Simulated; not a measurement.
# Charge state −1 of Ba_Li in LiF (Fm-3m), part 2 of 2

How does the lattice of LiF (Fm-3m) respond to Ba_Li at charge −1, and which states lie at the filling edge? The model is a cell of 54 host atoms with 1 Li taken out and 1 Ba put in.

Plane-wave PAW DFT, PBEsol; relaxation and single points of a defect supercell at fixed charge in a uniform background.

So far: Starting point; Relaxation, PBEsol.

**3. Single point**

Level of this step: plane-wave PAW DFT, PBEsol; single point of a charged defect supercell on the structure relaxed with PBEsol; PAW set soft_1.

The relaxed structure is kept and the sampling changed to a 2×2×2 shifted mesh. This run also reports how far each state near the gap is spread.

The sampling is now a 2×2×2 shifted mesh.

qm1.point/input.yaml

```yaml
crystal:
  checkpoint: "../qm1.relax.run"
  host: checkpoint
total_charge: -1
basis:
  ecutwfc: 420
  xc_grid: 2
hamiltonian:
  xc: pbesol
  pseudopotentials: { kind: paw, paw: { folder: soft_1 }, xc_functional: pbe }
kpoints:
  mp_grid: { grid: [2, 2, 2], shift: [0.5, 0.5, 0.5] }
scf:
  occupations: { method: fermi_dirac, width: 0.01 }
  max_iter: 60
output:
  forces: true
  eigenvalues: true
  charged_corrections:
    epsilon: 2.09
    static_epsilon: 9.46
    defect_position: [0.666667, 0.666667, 0.333333]
  eigenstates: { localisation: true }
  populations: true
  band_densities: [{ bands: [v1, v1] }, { bands: [c1, c1] }]
  write_density: true
  write_potential: true
  volumetric_format: npy
  elf: true
checkpoint:
  read: "../qm1.relax.run"
  write: "../qm1.point.run"
  compress: false
  write_wavefunctions: false
  write_every: 100000
```

Launch:

```sh
$ dft run input.yaml --threads 4 --pin off --max-ram 7536MiB --backend cpu --events-out ev --progress --plain --runs-dir out
```

Numbers of over 12 decimals in the logs are rounded to 6 here.

Output:

```text
[...]
crystal.checkpoint: the structure is that of <dir>, a `relax` run, at its step 13: its result, under pbesol at a charge of -1 e; 54 atoms read, 0 with a starting moment; crystal.structure_sha256 for this input is
[...]
Crystal: 54 atoms, lattice volume = 434.138 Å³
Basis set: ecut = 420 eV, 8441 PW (Γ), exchange–correlation on 120×120×120 points (8 copies of the dense FFT grid, shifted against one another)
Bands: 193, of which v1, the nominal top of the filled ones, is band 139 counted from 1 (138 counted from 0)
Symmetry: 1 space group operations
[...]
k-points: 4 of 8 (time reversal used)
[...]
Stability of the state it starts from, as read at its close in the unpolarized treatment: not read negative (Ritz values of 1 − χ₀K, real part plus size of imaginary part, from 1.1 to 1.2, by its mixing steps under no symmetry)
[...]
iter 1 solved again at ethr=9.22e-6 eV; its pass at ethr=3.10e-3 eV (dr2=2.56e-2 eV) is discarded
[...]
SCF iter   7: F=-32819.093363 eV  HF=-32819.093363 eV  |F-HF|=9.90e-10  |Δ(HF+E_count)|=   1.44e-7  Δρ=2.15e-6  dr2=2.12e-8  ethr=3.60e-11  ⟨swp⟩=15.8  Hψ=6073  notcnv=0
SCF 1 converged in 7 iterations: F = -32819.093363 eV  dr2 = 2.12e-8
[...]
SCF converged after 7 iterations
Free energy (F): -32819.093363 eV
[...]
Internal energy: -32819.093363 eV  (E = F + TS)
E sigma→0 (E₀):  -32819.093363 eV
Fermi energy:    10.889171 eV
[...]
--- Forces (eV/Å), atoms counted from 1 ---
  atom   1  Li     0.00240511     0.00206856    -0.00609885
  atom   2  F      0.00594385     0.00373865    -0.00868848
  [... 18 atoms left out ...]
  atom  21  Li    -0.02097520     0.02616097     0.00023943
  [... 6 atoms left out ...]
  atom  28  F      0.02722774     0.02740356    -0.05550599
  [... 3 atoms left out ...]
  atom  32  F      0.02306935    -0.11074394     0.00018485
  [... 1 atom left out ...]
  atom  34  F      0.10541474    -0.02147469     0.00348244
  [... 9 atoms left out ...]
  atom  44  F     -0.11319103     0.02306701     0.00261011
  [... 1 atom left out ...]
  atom  46  F     -0.01918904     0.10260380     0.00444619
  [... 2 atoms left out ...]
  atom  49  Li     0.04161542     0.04055749     0.02634746
  atom  50  F     -0.02447850    -0.02321557     0.04230833
  atom  51  Ba     0.00585036     0.00678376     0.00994046
  [... 1 atom left out ...]
  atom  53  Li    -0.04522797    -0.04288984    -0.02822303
  [... 1 atom left out ...]
  max |Σ_I F_I| component: 8.16e-6 eV/Å
--- Charged-cell corrections in eV (Makov–Payne, q = -1.000 e, ε = 2.090 of the electrons, 9.460 with the ions) ---
[...]
E_corr1          = +1.314032  (monopole, q²α_M/2εL)
  F Makov-Payne    = n/a  (the rows are of the electrons' constant alone; dft place-levels tells what screens the charge)
[...]
--- Band table (eV) ---
[...]
[... further k-points left out ...]
--- Löwdin populations: 54 sites ---
  site symbol       q [e]
     0     Li      2.2244
     1      F      7.7250
  [... 18 atoms left out ...]
    20     Li      2.2436
  [... 6 atoms left out ...]
    27      F      7.7386
  [... 3 atoms left out ...]
    31      F      7.7380
  [... 1 atom left out ...]
    33      F      7.7379
  [... 9 atoms left out ...]
    43      F      7.7380
  [... 1 atom left out ...]
    45      F      7.7379
  [... 2 atoms left out ...]
    48     Li      2.3280
    49      F      7.7384
    50     Ba      8.2792
  [... 1 atom left out ...]
    52     Li      2.3268
  [... 1 atom left out ...]
  spilling = 0.008724 (of n_electrons = 278.000000)
--- Band densities, each state counted as filled ---
  window                                       electrons  max residual (eV)  cut levels
  bands: [v1, v1]                               2.000000             3.0e-9           0
  bands: [c1, c1]                               2.000000             5.4e-5           0
```

Wall time 31 s (4 threads of Arm Neoverse V1, shared host); peak memory 1.8 GiB.

The column dr2 measures how far the density is from self-consistency, as an energy; F and HF (Harris–Foulkes) agree once it is small.

Under PBEsol at a 2×2×2 shifted mesh the largest force component on this structure is 0.11 eV/Å, so it isn't at rest in these settings.

From eigenstates.tsv, first k-point; energies on the run's zero. The participation number counts the atoms that a state is spread over, of 54; bands count from 0.

| spin | band | energy (eV) | occupation | participation | largest share on | share |
| --- | --- | --- | --- | --- | --- | --- |
| both | 133 | 2.064 | 2.00 | 10.2 | F2 | 0.14 |
| both | 134 | 2.127 | 2.00 | 15.9 | F50 | 0.11 |
| both | 135 | 2.424 | 2.00 | 11.4 | F44 | 0.13 |
| both | 136 | 2.627 | 2.00 | 5.5 | F28 | 0.28 |
| both | 137 | 2.720 | 2.00 | 8.8 | F44 | 0.15 |
| both | 138 | 10.172 | 2.00 | 13.9 | Ba51 | 0.17 |
| both | 139 | 11.489 | 0.00 | 7.9 | Ba51 | 0.32 |
| both | 140 | 11.512 | 0.00 | 44.0 | Ba51 | 0.06 |
| both | 141 | 11.579 | 0.00 | 6.5 | Ba51 | 0.36 |
| both | 142 | 12.060 | 0.00 | 20.9 | Li49 | 0.08 |
| both | 143 | 12.391 | 0.00 | 46.6 | Ba51 | 0.05 |

Under PBEsol at the first k-point of a 2×2×2 shifted mesh, the highest filled state is spread over 14 of 54 atoms, and the lowest empty one, 1.32 eV above it, is spread over 8 of 54 atoms.

Valence electrons by atom (Löwdin), nearest atoms first, with the excess over far atoms of the same element, which can also hold differences between inequivalent host sites (the log counts sites from 0):

| atom | distance from the centre (Å) | electrons | excess |
| --- | --- | --- | --- |
| Ba51 | 0.01 | 8.279 | - |
| F34 | 2.38 | 7.738 | 0.012 |
| F32 | 2.38 | 7.738 | 0.012 |
| F46 | 2.39 | 7.738 | 0.012 |
| F28 | 2.39 | 7.739 | 0.012 |
| F50 | 2.40 | 7.738 | 0.012 |
| F44 | 2.40 | 7.738 | 0.012 |
| Li53 | 2.95 | 2.327 | 0.100 |

Smooth density of the highest filled band in the ac plane at fractional y = 0.667, through the centre, with atoms of Li and Ba within 0.45 Å of it.

Values in Å⁻³, 13 rows by 16 columns, each cell a mean:
```
0.02 0.01 0.00 0.00 0.00 0.00 0.00 0.00 0.00 0.00 0.01 0.01 0.02 0.03 0.03 0.01
0.00 0.00 0.00 0.00 0.00 0.00 0.00 0.00 0.00 0.00 0.00 0.00 0.00 0.01 0.01 0.01
0.00 0.00 0.00 0.00 0.00 0.00 0.01 0.01 0.00 0.00 0.00 0.00 0.00 0.00 0.00 0.00
0.00 0.00 0.00 0.00 0.01 0.01 0.02 0.03 0.02 0.01 0.02 0.01 0.00 0.00 0.00 0.00
0.00 0.00 0.00 0.00 0.00 0.01 0.03 0.06 0.07 0.06 0.03 0.01 0.00 0.00 0.00 0.00
0.00 0.00 0.00 0.00 0.00 0.01 0.03 0.07 0.10 0.10 0.06 0.02 0.01 0.00 0.00 0.00
0.00 0.00 0.00 0.00 0.00 0.00 0.01 0.02 0.06 0.09 0.06 0.02 0.01 0.00 0.00 0.00
0.00 0.00 0.00 0.00 0.00 0.00 0.00 0.00 0.01 0.02 0.02 0.01 0.00 0.00 0.00 0.00
0.00 0.00 0.00 0.00 0.00 0.00 0.00 0.00 0.01 0.04 0.03 0.03 0.03 0.01 0.00 0.00
0.00 0.00 0.00 0.00 0.00 0.00 0.00 0.00 0.00 0.01 0.01 0.02 0.01 0.00 0.00 0.00
0.00 0.00 0.00 0.00 0.00 0.00 0.00 0.00 0.00 0.01 0.03 0.08 0.08 0.05 0.02 0.00
0.00 0.00 0.00 0.00 0.00 0.00 0.00 0.00 0.00 0.01 0.04 0.08 0.11 0.09 0.05 0.02
0.01 0.00 0.00 0.00 0.00 0.00 0.00 0.00 0.00 0.00 0.01 0.04 0.07 0.07 0.06 0.02
```
Columns run along a (8.5 Å), rows up along c (8.5 Å). Atoms in or near the plane, at fractional coordinates: Li at (0.01, 0.98), Li at (0.02, 0.33), Li at (0.00, 0.66), Li at (0.33, 0.01), Li at (0.32, 0.33), Li at (0.32, 0.69), Li at (0.67, 0.98), Ba at (0.67, 0.33), Li at (0.66, 0.69).

Smooth density of the lowest empty band in the ac plane at fractional y = 0.667, through the centre, with atoms of Li and Ba within 0.45 Å of it.

Values in units of 1e-2 Å⁻³, 13 rows by 16 columns, each cell a mean:
```
1.0 0.3 0.1 0.1 0.1 0.1 0.1 0.1 0.1 0.0 0.4 0.6 0.2 0.4 0.4 0.2
0.2 0.2 0.1 0.1 0.1 0.1 0.1 0.1 0.1 0.1 0.0 0.1 0.1 0.2 0.2 0.2
0.1 0.1 0.1 0.1 0.2 0.2 0.2 0.2 0.2 0.1 0.0 0.0 0.1 0.1 0.1 0.1
0.1 0.1 0.1 0.1 0.6 0.7 0.3 0.4 0.3 0.2 0.7 0.2 0.1 0.1 0.1 0.1
0.1 0.0 0.1 0.1 0.2 0.9 1.1 1.0 0.7 0.7 0.9 0.6 0.2 0.1 0.1 0.1
0.1 0.1 0.1 0.1 0.4 1.5 3.3 3.5 1.7 1.2 2.6 2.6 1.3 0.4 0.1 0.1
0.1 0.1 0.1 0.1 0.3 1.1 3.5 6.7 6.8 2.3 4.1 6.1 3.6 1.2 0.3 0.1
0.1 0.1 0.1 0.1 0.2 0.5 1.8 5.2 9.8 5.4 3.4 7.3 6.1 2.4 0.7 0.2
0.2 0.0 0.0 0.0 0.1 0.2 0.5 1.9 4.5 4.4 3.9 3.8 4.8 3.6 1.4 0.3
0.4 0.1 0.1 0.1 0.1 0.2 0.3 1.0 3.2 6.9 6.1 3.0 7.2 8.6 3.8 1.2
0.7 0.2 0.1 0.1 0.1 0.1 0.1 0.5 1.7 4.5 6.2 2.9 3.4 7.6 5.9 2.6
1.1 0.2 0.1 0.1 0.1 0.1 0.1 0.1 0.6 1.8 2.9 2.2 1.1 2.5 3.8 2.9
0.7 0.2 0.1 0.1 0.1 0.1 0.0 0.1 0.1 0.3 0.8 0.8 0.7 0.8 1.2 1.2
```
Columns run along a (8.5 Å), rows up along c (8.5 Å). Atoms in or near the plane, at fractional coordinates: Li at (0.01, 0.98), Li at (0.02, 0.33), Li at (0.00, 0.66), Li at (0.33, 0.01), Li at (0.32, 0.33), Li at (0.32, 0.69), Li at (0.67, 0.98), Ba at (0.67, 0.33), Li at (0.66, 0.69).

Valence density in the ac plane at fractional y = 0.667, through the centre, with atoms of Li and Ba within 0.45 Å of it. It is the smooth field of the valence electrons, not physical close to the nuclei.

Ten steps, logarithmic in the rise over the least value, from '_' (0.1 e/Å³) to '@' (7.5 e/Å³), each cell a mean:
```
@@%%==______..**%%##::______..##@@%%--______..##
**##--__....__..----..__....__--****--________::
..::..__......__________......__..::..__________
__________....____________....__________________
____....____________________________....________
____....____--==::__________--==::__....____....
**::______..**%%%%--________++%%%%--________--##
@@**..______++@@@@**..______==@@@@**________==%%
@@##--______..++##++..__..__..++##**..______::##
++++::__....____....__..............____....__..
__..____......________....::::..________......__
____..____....________..::----::..________....__
__......______________..--==++++==::____________
..__......__....______..--++****++==::________::
##==__..__..**##++____..--++**++++**==::____::**
@@%%--____..**@@@@==__..--++**====++**==..__::##
%%%%==______--%%@@**____..==**++==++**++::____==
==++--__......--++--______::==++******++::..____
________......______________::==++++++==::..____
____..____....______..________..--====--::______
__......__________......________..::::::..______
____......__::--::__......________..........____
==..__..____++%%##::__..____::++==..........::++
@@**..______==@@@@**..______--%%@@**..______--%%
```
Columns run along a (8.5 Å), rows up along c (8.5 Å). Atoms in or near the plane, at fractional coordinates: Li at (0.01, 0.98), Li at (0.02, 0.33), Li at (0.00, 0.66), Li at (0.33, 0.01), Li at (0.32, 0.33), Li at (0.32, 0.69), Li at (0.67, 0.98), Ba at (0.67, 0.33), Li at (0.66, 0.69).

From the caveats of place-levels on the PBEsol run of this state at a 2×2×2 shifted mesh, each cut to its opening words:

- charge −1: it parts from the run at its places by a charge that spreads by about 2.9 Å along one vector (1.2 Å or more is wide), by its potential at epsilon 2.09, taken [...]
- charge −1: its alignment with the host at atomic sites is doubtful: the cell is too small to show whether the defect's potential has decayed: take a larger one

**4. What came out**

```json
{"charge": "−1", "total moment": "none, the run has no spin polarisation", "energy gained in the first finished relaxation of this state as set up": "9.25 eV, from the randomly displaced start", "largest displacement from the ideal sites": "0.50 Å", "neighbours of Ba51": "F 2.39, F 2.39, F 2.39, F 2.39, F 2.39, F 2.40 Å", "move of Ba51 off its site": "0.00 Å", "highest filled state at the first k-point": "spread over 14 of 54 atoms", "lowest empty state at the first k-point": "1.32 eV above it, spread over 8 of 54 atoms"}
```

What this shows: At charge −1 the cell relaxes by 9.25 eV from its start (a figure that depends in part on that start) in its first finished relaxation; after the last one (PBEsol) atoms stand up to 0.50 Å from the ideal sites; at the first k-point the highest filled state is spread over 14 of 54 atoms and the lowest empty one lies 1.32 eV above it. place-levels (PBEsol) holds charge −1 at 0 μB, and puts (0/−1) at 9.13 eV above the valence top, with a gap of 9.06 eV. The energy fell by 9.247 eV from the randomly displaced start; against the sites as typed, F28 ends farthest off, by 0.50 Å, once the mean shift is taken out. Against a neutral run at the same places, place-levels reads the difference in charge as wide (2.85 Å where it is widest against the cell, wide from 1.20 Å); the carrier so read can be that of either run. What this leaves open: the images are only 8.5 Å apart; PBEsol makes the gap too small and tends to spread out bound carriers; spin–orbit coupling, which can matter with heavy atoms, is left out; force components of up to 0.11 eV/Å remain in a run at the final settings.

[Logs are printed without paths, hosts, clocks, repeated set-up lines and the standing remarks that a program may print on its own settings, such as how far it seeks lower states.]

[Hosts, paths, dates, database ids (printed as entryN), source tags and the programs' standing remarks are cut or masked in the printed files.]

[A defect's name tells the site on which it was built; relaxed atoms can leave that site.]

[For some hosts the program warned that the k-mesh of the response run may be too coarse for force constants and the static dielectric constant; such warnings are not shown here.]
